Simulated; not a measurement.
# The (100) face of NaBi (slab Na2Bi3): surface electronic structure, part 3 of 3

Wanted: the bands by layer, the work function or ionisation potential, and valence spectra of the (100) face of NaBi (slab Na2Bi3).

DFT, PBEsol, plane-wave PAW, default files, scalar-relativistic (the session's first sound run).

So far, work function, upper face (eV): step 2 (relaxing the atoms) 4.47.

## (3) Bands by layer (continued)

Share of each shell in the spectrum's area (%), by photon energy:

```
shell  21.2 eV  100 eV  1486.7 eV  8047.8 eV  9251.7 eV
Bi 6s     12.8     0.4        2.4        6.8        7.7
Bi 6p     86.7     1.0        2.9        7.1        7.8
Bi 5d      0.0    59.6       90.8       85.7       84.1
Na 2p      0.0    39.0        3.8        0.4        0.3
```

Cross sections used, in Mb an electron:

```
shell  21.2 eV  100 eV  1486.7 eV  8047.8 eV  9251.7 eV
Bi 6s     0.44   0.016     5.5e-4     3.0e-5     2.3e-5
Bi 6p      1.4   0.019     3.6e-4     1.7e-5     1.3e-5
Bi 5d        -    0.42     0.0041     7.5e-5     4.9e-5
Na 2p        -    0.79     4.4e-4     9.0e-7     5.2e-7
```

Regions along c: top from 11.3 to 17.1 Å, middle from 8.6 to 11.3 Å.

States with weight above 0.08 nearest the zero at X of the zone, within the window kept, -4.1 to 3.2 eV (levels that the program groups as degenerate share a row):

```
E (eV)  weight, total  weight, top  weight, middle
 -4.07           1.00         0.20            0.60
 -3.06           1.00         0.49            0.02
 -2.32           1.00         0.34            0.33
 -1.74           1.00         0.32            0.36
 -0.06           1.00         0.22            0.56
  0.78           1.00         0.47            0.06
  0.93           1.00         0.49            0.02
  1.78           1.00         0.32            0.36
```

States with weight above 0.08 nearest the zero at Γ of the zone, within the window kept, -4.1 to 3.2 eV (levels that the program groups as degenerate share a row):

```
E (eV)  weight, total  weight, top  weight, middle
 -3.40           1.00         0.32            0.36
 -1.72           1.00         0.20            0.60
 -0.98           1.00         0.46            0.07
 -0.71           1.00         0.49            0.02
  0.02           1.00         0.34            0.32
  1.10           1.00         0.20            0.60
  1.70           1.00         0.36            0.26
  2.65           1.00         0.43            0.14
  3.12           1.00         0.20            0.59
```

States with weight above 0.08 nearest the zero at Y of the zone, within the window kept, -4.1 to 3.2 eV (levels that the program groups as degenerate share a row):

```
E (eV)  weight, total  weight, top  weight, middle
 -3.77           1.00         0.20            0.60
 -3.11           1.00         0.32            0.36
 -2.57           1.00         0.48            0.04
 -1.64           1.00         0.35            0.30
 -0.66           1.00         0.47            0.06
  2.16           1.00         0.33            0.34
  2.88           1.00         0.35            0.30
```

States with weight above 0.08 nearest the zero at S of the zone, within the window kept, -4.1 to 3.2 eV (levels that the program groups as degenerate share a row):

```
E (eV)  weight, total  weight, top  weight, middle
 -3.74           1.00         0.20            0.60
 -2.80           1.00         0.49            0.02
 -2.12           1.00         0.34            0.33
 -1.72           1.00         0.20            0.59
 -1.55           1.00         0.32            0.36
 -0.64           1.00         0.48            0.03
  0.20           1.00         0.34            0.32
  1.00           1.00         0.47            0.06
  1.91           1.00         0.16            0.67
```

The largest force component on a free atom is 0.055 eV/Å, a little over the usual target of 0.03 eV/Å. At the Fermi level the DOS is 2.68 states/eV a cell, and on the broadened curves Bi 6p holds 94 % of the total there.

## (4) With spin–orbit coupling

This step: DFT, PBEsol, plane-wave PAW, default files, with spin-orbit coupling.

Spin–orbit coupling splits and shifts levels of heavy atoms, so the bands are solved again with spinors.

input.yaml

```yaml
crystal:
  lattice:
    - [3.40520362, 0.0, 0.0]
    - [0.0, 4.86713862, 0.0]
    - [0.0, 0.0, 19.81040724]
  atoms:
    - { symbol: Bi, position: [1.0, 1.0, 0.661814403] }
    - { symbol: Na, position: [0.5, 0.5, 0.5907030723] }
    - { symbol: Bi, position: [1.0, 1.0, 0.5] }
    - { symbol: Na, position: [0.5, 0.5, 0.4092969277] }
    - { symbol: Bi, position: [1.0, 1.0, 0.338185597] }
kpoints:
  mp_grid: { grid: [12, 8, 1] }
  band_path:
    path:
      - [0.5, 0.0, 0.0]
      - [0.0, 0.0, 0.0]
      - [0.0, 0.5, 0.0]
      - [0.5, 0.5, 0.0]
      - [0.5, 0.0, 0.0]
    npoints: 15
scf:
  occupations: { method: fermi_dirac, width: 0.05 }
  n_extra_bands: 20
hamiltonian:
  xc: pbesol
  pseudopotentials: { kind: paw_fr }
output:
  forces: true
  write_potential: true
  volumetric_format: []
  fatbands: true
magnetization:
  noncollinear: true
  spin_orbit: true
```

Run with:

```console
> dft run input.yaml --threads 4 --pin off --max-ram 8192MiB --backend cpu --events-out ev --progress --plain --runs-dir out
```

Numbers of over 12 decimals in the logs are rounded to 6 here.

The log of the run:

```text
[...]
non-collinear run that drives no moment, with spin-orbit: no starting moment large enough to seed its density (crystal.atoms[].spin), no starting occupations that ask for one, no magnetisation constraint and no magnetic field, so the semilocal B_xc is pinned to zero
Crystal: 5 atoms, lattice volume = 328.330 Å³
Basis set: ecut = 420 eV, 6389 PW (Γ), exchange–correlation on 48×72×270 points (8 copies of the dense FFT grid, shifted against one another)
Bands: 83, of which v1, the nominal top of the filled ones, is band 63 counted from 1 (62 counted from 0)
Symmetry: 8 space group operations + 8 with time reversal
[...]
k-points: 35 of 96
Projection manifold: j_resolved (fully-relativistic pseudo-atomic orbitals)
[...]
SCF iter   1: F=—  HF=-39801.120308 eV  |F-HF|=—  |Δ(HF+E_count)|=         —  Δρ=7.79e-3  dr2=6.89e-1  dr2_m=0.00e0 (ungated)  ethr=1.02e-3  |M|=0.00e0 ∫|m|=0.00e0 μB  |m|>n=0.0e0 m-floor=0.0e0 τ_xc=0.0e0  β_m=1.00  ⟨swp⟩=5.9  Hψ=20440  notcnv=0  defer=6
[...]
spin=Noncollinear: LDOS preconditioning applied to the charge; magnetization (m_x, m_y, m_z) channels mix plain (no charge-response kernel on spin).
SCF iter   2: F=—  HF=-39800.948982 eV  |F-HF|=—  |Δ(HF+E_count)|=   1.71e-1  Δρ=4.66e-3  dr2=8.25e-2  dr2_m=0.00e0 (ungated)  ethr=1.02e-3  |M|=0.00e0 ∫|m|=0.00e0 μB  |m|>n=0.0e0 m-floor=0.0e0 τ_xc=0.0e0  β_m=0.95  ⟨swp⟩=3.7  Hψ=7370  notcnv=0  defer=294
[...]
SCF iter   8: F=-39800.930958 eV  HF=-39800.930958 eV  |F-HF|=5.54e-9  |Δ(HF+E_count)|=   6.20e-8  Δρ=1.73e-6  dr2=9.73e-9  dr2_m=0.00e0 (ungated)  ethr=1.59e-10  |M|=0.00e0 ∫|m|=0.00e0 μB  |m|>n=0.0e0 m-floor=0.0e0 τ_xc=0.0e0  ⟨swp⟩=22.3  Hψ=26353  notcnv=0
SCF 1 converged in 8 iterations: F = -39800.930958 eV  dr2 = 9.73e-9
[...]
SCF converged after 8 iterations
Magnetization: |M| = 0.0000 μB,  M = (+0.0000, +0.0000, +0.0000) μB
Absolute magnetization: 0.0000 μB (∫|m|)
  site 0: m = (+0.0000, +0.0000, +0.0000) μB, |m| = 0.0000 μB  (R = 1.32 Å)
  site 1: m = (+0.0000, +0.0000, +0.0000) μB, |m| = 0.0000 μB  (R = 1.36 Å)
  site 2: m = (+0.0000, +0.0000, +0.0000) μB, |m| = 0.0000 μB  (R = 1.32 Å)
  site 3: m = (+0.0000, +0.0000, +0.0000) μB, |m| = 0.0000 μB  (R = 1.36 Å)
  site 4: m = (+0.0000, +0.0000, +0.0000) μB, |m| = 0.0000 μB  (R = 1.32 Å)
Free energy (F): -39800.930958 eV
[...]
Internal energy: -39800.911981 eV  (E = F + TS)
E sigma→0 (E₀):  -39800.921470 eV
Entropy (-TS):   -0.018977 eV (-3.795 meV/atom)
Fermi energy:    1.240604 eV
[...]
--- Forces (eV/Å), atoms counted from 1 ---
  atom   1  Bi    -0.00000000     0.00000000     0.13958257
  atom   2  Na     0.00000000    -0.00000000     0.04188789
  atom   3  Bi    -0.00000000     0.00000000     0.00000000
  atom   4  Na     0.00000000    -0.00000000    -0.04188789
  atom   5  Bi    -0.00000000     0.00000000    -0.13958257
  max |Σ_I F_I| component: 1.46e-27 eV/Å
--- Band table (eV; the first three rows and the last of 35) ---
  k-point 0: bands = [... 59 lower, 0.8203, 1.0897, 1.0897, 2.2643, 2.2643, 2.6975, 2.6975, 3.6665, ... 16 higher]
  k-point 1: bands = [... 59 lower, 0.6028, 0.7646, 0.7646, 2.4939, 2.4939, 3.1903, 3.1903, 4.1296, ... 16 higher]
  k-point 2: bands = [... 59 lower, 0.1840, 0.4337, 0.4337, 2.6419, 2.6419, 4.3031, 4.3031, 4.6208, ... 16 higher]
  k-point 34: bands = [... 59 lower, -0.5185, 0.0044, 0.0044, 0.4843, 0.4843, 1.5926, 1.5926, 2.3361, ... 16 higher]
```

Run time: 2.3 min. Hardware: 4 threads of Intel Xeon at 2.60GHz (Ice Lake), shared host; peak memory 2.8 GiB; 8.9 min of CPU time.

This step gave:

```
free energy               : -39800.9310 eV
energy at zero smearing   : -39800.9215 eV
smearing term TS          : 0.01898 eV
Fermi energy              : 1.241 eV
work function, upper face : 4.272 eV
work function, lower face : 4.272 eV
```

Electronic bands along the path, in eV, zero at the Fermi level; # counts the bands kept:

```
          point     #7     #8     #9    #10    #11    #12   #13   #14
              X  -1.48  -1.48  -0.24  -0.24   0.17   0.17  1.45  1.45
0.53 of the way  -0.66  -0.66   0.05   0.05   0.18   0.18  0.40  0.40
              Γ  -0.42  -0.42  -0.15  -0.15   1.02   1.02  1.46  1.46
0.53 of the way  -1.13  -1.13  -0.81  -0.81   1.42   1.42  3.13  3.13
              Y  -1.64  -1.64  -0.78  -0.78   1.54   1.54  2.77  2.77
0.53 of the way  -1.41  -1.41  -0.88  -0.88  -0.62  -0.62  0.40  0.40
              S  -1.76  -1.76  -1.24  -1.24  -0.76  -0.76  0.35  0.35
0.47 of the way  -1.38  -1.38  -1.20  -1.20  -0.33  -0.33  0.88  0.88
              X  -1.48  -1.48  -0.24  -0.24   0.17   0.17  1.45  1.45
```

The two runs compared:

```
                      quantity  this run  base run  difference
work function, upper face (eV)    4.2725    4.4889      -0.216
work function, lower face (eV)    4.2725    4.4889      -0.216
```

One result that differs is the work function, upper face, 4.27 eV against 4.49 eV.

## (5) Maps in the surface zone

This step: DFT, PBEsol, plane-wave PAW, default files, scalar-relativistic.

Analysers record intensity over the zone at fixed energy, so the same weights are taken on a square grid of wave vectors.

input.yaml

```yaml
crystal:
  lattice:
    - [3.40520362, 0.0, 0.0]
    - [0.0, 4.86713862, 0.0]
    - [0.0, 0.0, 19.81040724]
  atoms:
    - { symbol: Bi, position: [1.0, 1.0, 0.661814403] }
    - { symbol: Na, position: [0.5, 0.5, 0.5907030723] }
    - { symbol: Bi, position: [1.0, 1.0, 0.5] }
    - { symbol: Na, position: [0.5, 0.5, 0.4092969277] }
    - { symbol: Bi, position: [1.0, 1.0, 0.338185597] }
kpoints:
  mp_grid: { grid: [12, 8, 1] }
scf:
  occupations: { method: fermi_dirac, width: 0.05 }
  n_extra_bands: 10
hamiltonian:
  xc: pbesol
  pseudopotentials: { kind: paw }
output:
  forces: true
  write_potential: true
  volumetric_format: []
  eigenstates:
    kpoints:
      - [0.3800035, 0.1138242, 0.0]
      - [0.4575031, 0.1138242, 0.0]
      - [-0.4649974, 0.1138242, 0.0]
      - [-0.3874978, 0.1138242, 0.0]
      - [-0.3099983, 0.1138242, 0.0]
      - [-0.2324987, 0.1138242, 0.0]
      # [... 73 more points ...]
      - [-0.0774996, 0.0, 0.0]
      - [0.0, 0.0, 0.0]
    e_range: [-3.0, 1.5]
    unfold:
      supercell_matrix: [[1, 0, 0], [0, 1, 0], [0, 0, 1]]
      layers:
        axis: 3
        edges: [0.136271, 0.431972, 0.432072, 0.567927, 0.568027, 0.863728]
```

The log of the run:

```text
[...]
Crystal: 5 atoms, lattice volume = 328.330 Å³
Basis set: ecut = 420 eV, 6389 PW (Γ), exchange–correlation on 48×72×270 points (8 copies of the dense FFT grid, shifted against one another)
Bands: 42, of which v1, the nominal top of the filled ones, is band 32 counted from 1 (31 counted from 0)
Symmetry: 8 space group operations
[...]
k-points: 35 of 96
[...]
SCF iter   1: F=—  HF=-39677.869519 eV  |F-HF|=—  |Δ(HF+E_count)|=         —  Δρ=2.21e-3  dr2=3.36e-2  ethr=1.77e-3  ⟨swp⟩=10.7  Hψ=8115  notcnv=0  defer=17
[...]
SCF iter   7: F=-39677.862382 eV  HF=-39677.862382 eV  |F-HF|=2.14e-9  |Δ(HF+E_count)|=   1.39e-7  Δρ=1.68e-6  dr2=1.42e-8  ethr=1.59e-10  ⟨swp⟩=19.3  Hψ=11832  notcnv=0
SCF 1 converged in 7 iterations: F = -39677.862382 eV  dr2 = 1.42e-8
[...]
SCF converged after 7 iterations
Free energy (F): -39677.862382 eV
[...]
Internal energy: -39677.839431 eV  (E = F + TS)
E sigma→0 (E₀):  -39677.850906 eV
Entropy (-TS):   -0.022951 eV (-4.590 meV/atom)
Fermi energy:    1.093552 eV
[...]
--- Forces (eV/Å), atoms counted from 1 ---
  atom   1  Bi     0.00000000     0.00000000    -0.01130051
  atom   2  Na     0.00000000     0.00000000     0.05511177
  atom   3  Bi     0.00000000     0.00000000     0.00000000
  atom   4  Na     0.00000000     0.00000000    -0.05511177
  atom   5  Bi     0.00000000     0.00000000     0.01130051
  max |Σ_I F_I| component: 1.73e-18 eV/Å
--- Band table (eV; the first three rows and the last of 35) ---
  k-point 0: bands = [... 28 lower, 0.1085, 0.3843, 1.1144, 2.1948, 2.7884, 3.7429, 4.2112, 4.6010, ... 6 higher]
  k-point 1: bands = [... 28 lower, -0.0375, 0.1665, 0.7520, 2.9005, 2.9420, 4.2329, 4.3147, 4.9995, ... 6 higher]
  k-point 2: bands = [... 28 lower, -0.7481, 0.1015, 0.2838, 3.0527, 4.2866, 4.4928, 4.7473, 5.2388, ... 6 higher]
  k-point 34: bands = [... 28 lower, -1.0269, -0.6273, -0.4580, 0.4530, 1.2951, 2.0975, 3.0026, 4.4277, ... 6 higher]
```

Elapsed: 15 s, on 4 threads; peak memory 0.99 GiB.

This step gave:

| Property | Result |
| --- | --- |
| free energy | -39677.8624 eV |
| energy at zero smearing | -39677.8509 eV |
| smearing term TS | 0.02295 eV |
| Fermi energy | 1.094 eV |
| work function, upper face | 4.489 eV |
| work function, lower face | 4.489 eV |

A(k, E = +0.00 eV), top over kx and ky. Zero: Fermi level; centre [0, 0, 0]; axes [1, 0, 0], [0, 1, 0].

Ten even steps from '_' (0.04 eV⁻¹) to '@' (2.27 eV⁻¹):
```
________@@##++______++##@@________
..++==..::++__________++::..==++..
::____....==__________==....____::
......::__++__________++__::......
......::__++__________++__::......
::____....--__________--....____::
..==--..::++__________++::..--==..
________@@##==______==##@@________
__....__**@@__::==::__@@**__....__
________@@##==______==##@@________
..==--..::++__________++::..--==..
::____....--__________--....____::
......::__++__________++__::......
......::__++__________++__::......
::____....==__________==....____::
..++==..::++__________++::..==++..
________@@##++______++##@@________
```
Columns: kx (Å⁻¹) from -1.14 to 1.14; rows upwards: ky (Å⁻¹) from -1.14 to 1.14.

A(k, E = -0.50 eV), top over kx and ky. Zero: Fermi level; centre [0, 0, 0]; axes [1, 0, 0], [0, 1, 0].

Ten even steps from '0' (0.07 eV⁻¹) to '9' (1.96 eV⁻¹):
```
02103931113930120
10007291019270001
14316161016161341
02207133133170220
02207133133170220
13316171017161331
00008291019280000
01103931113930110
10002373137320001
01103931113930110
00008291019280000
13316171017161331
02207133133170220
02207133133170220
14316161016161341
10007291019270001
02103931113930120
```
Columns: kx (Å⁻¹) from -1.14 to 1.14; rows upwards: ky (Å⁻¹) from -1.14 to 1.14.

Levels are drawn here with a half width of 0.1 eV, so heights of A(k,E) don't compare between steps with other widths.

In the map at +0.00 eV the intensity peaks 0.43 Å⁻¹ from the map's centre (the map runs past the first zone), and 25 % of the points pass 30 % of that peak; the grid step of 0.14 Å⁻¹ is coarse against sharp contours.

## (6) Spin texture

This step: DFT, PBEsol, plane-wave PAW, default files, with spin-orbit coupling.

Spinor states on a small grid round the zone centre. With an inversion centre and no moments every level is a pair of opposite spins, so no net spin is expected.

input.yaml

```yaml
crystal:
  lattice:
    - [3.40520362, 0.0, 0.0]
    - [0.0, 4.86713862, 0.0]
    - [0.0, 0.0, 19.81040724]
  atoms:
    - { symbol: Bi, position: [1.0, 1.0, 0.661814403] }
    - { symbol: Na, position: [0.5, 0.5, 0.5907030723] }
    - { symbol: Bi, position: [1.0, 1.0, 0.5] }
    - { symbol: Na, position: [0.5, 0.5, 0.4092969277] }
    - { symbol: Bi, position: [1.0, 1.0, 0.338185597] }
kpoints:
  mp_grid: { grid: [12, 8, 1] }
  band_path:
    path:
      - [-0.216782, -0.3098517, 0.0]
      - [-0.1625865, -0.3098517, 0.0]
      - [-0.108391, -0.3098517, 0.0]
      - [-0.0541955, -0.3098517, 0.0]
      - [0.0, -0.3098517, 0.0]
      - [0.0541955, -0.3098517, 0.0]
      # [... 73 more points ...]
      - [0.1625865, 0.3098517, 0.0]
      - [0.216782, 0.3098517, 0.0]
    npoints: 1
scf:
  occupations: { method: fermi_dirac, width: 0.05 }
  n_extra_bands: 20
hamiltonian:
  xc: pbesol
  pseudopotentials: { kind: paw_fr }
output:
  forces: true
  write_potential: true
  volumetric_format: []
  fatbands: true
magnetization:
  noncollinear: true
  spin_orbit: true
```

The log of the run:

```text
[...]
Crystal: 5 atoms, lattice volume = 328.330 Å³
Basis set: ecut = 420 eV, 6389 PW (Γ), exchange–correlation on 48×72×270 points (8 copies of the dense FFT grid, shifted against one another)
Bands: 83, of which v1, the nominal top of the filled ones, is band 63 counted from 1 (62 counted from 0)
Symmetry: 8 space group operations + 8 with time reversal
[...]
k-points: 35 of 96
Projection manifold: j_resolved (fully-relativistic pseudo-atomic orbitals)
[...]
SCF iter   8: F=-39800.930958 eV  HF=-39800.930958 eV  |F-HF|=5.54e-9  |Δ(HF+E_count)|=   6.20e-8  Δρ=1.73e-6  dr2=9.73e-9  dr2_m=0.00e0 (ungated)  ethr=1.59e-10  |M|=0.00e0 ∫|m|=0.00e0 μB  |m|>n=0.0e0 m-floor=0.0e0 τ_xc=0.0e0  ⟨swp⟩=22.3  Hψ=26353  notcnv=0
SCF 1 converged in 8 iterations: F = -39800.930958 eV  dr2 = 9.73e-9
[...]
SCF converged after 8 iterations
Magnetization: |M| = 0.0000 μB,  M = (+0.0000, +0.0000, +0.0000) μB
Absolute magnetization: 0.0000 μB (∫|m|)
  site 0: m = (+0.0000, +0.0000, +0.0000) μB, |m| = 0.0000 μB  (R = 1.32 Å)
  site 1: m = (+0.0000, +0.0000, +0.0000) μB, |m| = 0.0000 μB  (R = 1.36 Å)
  site 2: m = (+0.0000, +0.0000, +0.0000) μB, |m| = 0.0000 μB  (R = 1.32 Å)
  site 3: m = (+0.0000, +0.0000, +0.0000) μB, |m| = 0.0000 μB  (R = 1.36 Å)
  site 4: m = (+0.0000, +0.0000, +0.0000) μB, |m| = 0.0000 μB  (R = 1.32 Å)
Free energy (F): -39800.930958 eV
[...]
Internal energy: -39800.911981 eV  (E = F + TS)
E sigma→0 (E₀):  -39800.921470 eV
Entropy (-TS):   -0.018977 eV (-3.795 meV/atom)
Fermi energy:    1.240604 eV
[...]
--- Forces (eV/Å), atoms counted from 1 ---
  atom   1  Bi    -0.00000000     0.00000000     0.13958257
  atom   2  Na     0.00000000    -0.00000000     0.04188789
  atom   3  Bi    -0.00000000     0.00000000     0.00000000
  atom   4  Na     0.00000000    -0.00000000    -0.04188789
  atom   5  Bi    -0.00000000     0.00000000    -0.13958257
  max |Σ_I F_I| component: 1.46e-27 eV/Å
--- Band table (eV; the first three rows and the last of 35) ---
  k-point 0: bands = [... 59 lower, 0.8203, 1.0897, 1.0897, 2.2643, 2.2643, 2.6975, 2.6975, 3.6665, ... 16 higher]
  k-point 1: bands = [... 59 lower, 0.6028, 0.7646, 0.7646, 2.4939, 2.4939, 3.1903, 3.1903, 4.1296, ... 16 higher]
  k-point 2: bands = [... 59 lower, 0.1840, 0.4337, 0.4337, 2.6419, 2.6419, 4.3031, 4.3031, 4.6208, ... 16 higher]
  k-point 34: bands = [... 59 lower, -0.5185, 0.0044, 0.0044, 0.4843, 0.4843, 1.5926, 1.5926, 2.3361, ... 16 higher]
```

It took 2.6 min on 4 threads; peak memory 2.9 GiB.

This step gave:

* free energy: -39800.9310 eV
* energy at zero smearing: -39800.9215 eV
* smearing term TS: 0.01898 eV
* Fermi energy: 1.241 eV
* work function, upper face: 4.272 eV
* work function, lower face: 4.272 eV

The spin that the program lists for each member of a degenerate pair is arbitrary, and the pair's sum vanishes, so no texture is drawn.

## (7) Results

| Property | Result |
| --- | --- |
| work function | 4.49 eV |
| states held at the top | -0.64 eV at S (48 % on each face); -0.66 eV at Y (47 % on each face); -0.71 eV at Γ (49 % on each face); 0.93 eV at X (49 % on each face) |

What this shows: The Fermi level of the (100) face of NaBi (slab Na2Bi3) lies 4.49 eV below the vacuum. 7 levels of weight over 0.3 between −3.0 and 3.0 eV at the labelled points keep to the outer layers (over 36 % in the top region, under 6 % in the middle), as surface states do (in so thin a slab a quantum-well level with a node in the middle can look the same); of these the nearest to the zero is at -0.64 eV (S). At 21.2 eV the valence spectrum has its highest listed peaks within 10.8 eV at 0.8 eV (Bi 6p) and 1.8 eV (Bi 6p). At 1486.7 eV the valence spectrum has its highest listed peaks within 13 eV at 0.8 eV (Bi 6p), 1.8 eV (Bi 6p) and 10.2 eV (Bi 6s), and the deeper Bi 5d line at 22.4 eV is higher still (without the spin–orbit splitting that a measurement shows). The shell named is the one with most of the intensity, cross sections included, not always the one with most states there. With spin-orbit coupling on, the work function moves from 4.49 to 4.27 eV. The structure comes from a computed Materials Project entry, not from a measurement. Semilocal functionals put filled localised shells such as Bi 5d too near the top of the filled states. Small or evenly spaced maxima in the DOS and spectra can be ripples of the k-mesh or the slab's few quantum-well levels. The slab's own atoms span 6.4 Å, so bulk bands appear as a few quantum-well levels, and states of the two faces can mix.

[Logs are printed without paths, hosts, clocks, repeated set-up lines and the standing remarks that a program may print on its own settings, such as how far it seeks lower states.]

[Hosts, paths, dates, database ids (printed as entryN), source tags and the programs' standing remarks are cut or masked in the printed files.]

[Maps of the electrostatic potential energy from the program leave out the sawtooth potential of an applied field or a dipole correction, so their vacuum need not be flat; work functions include it.]
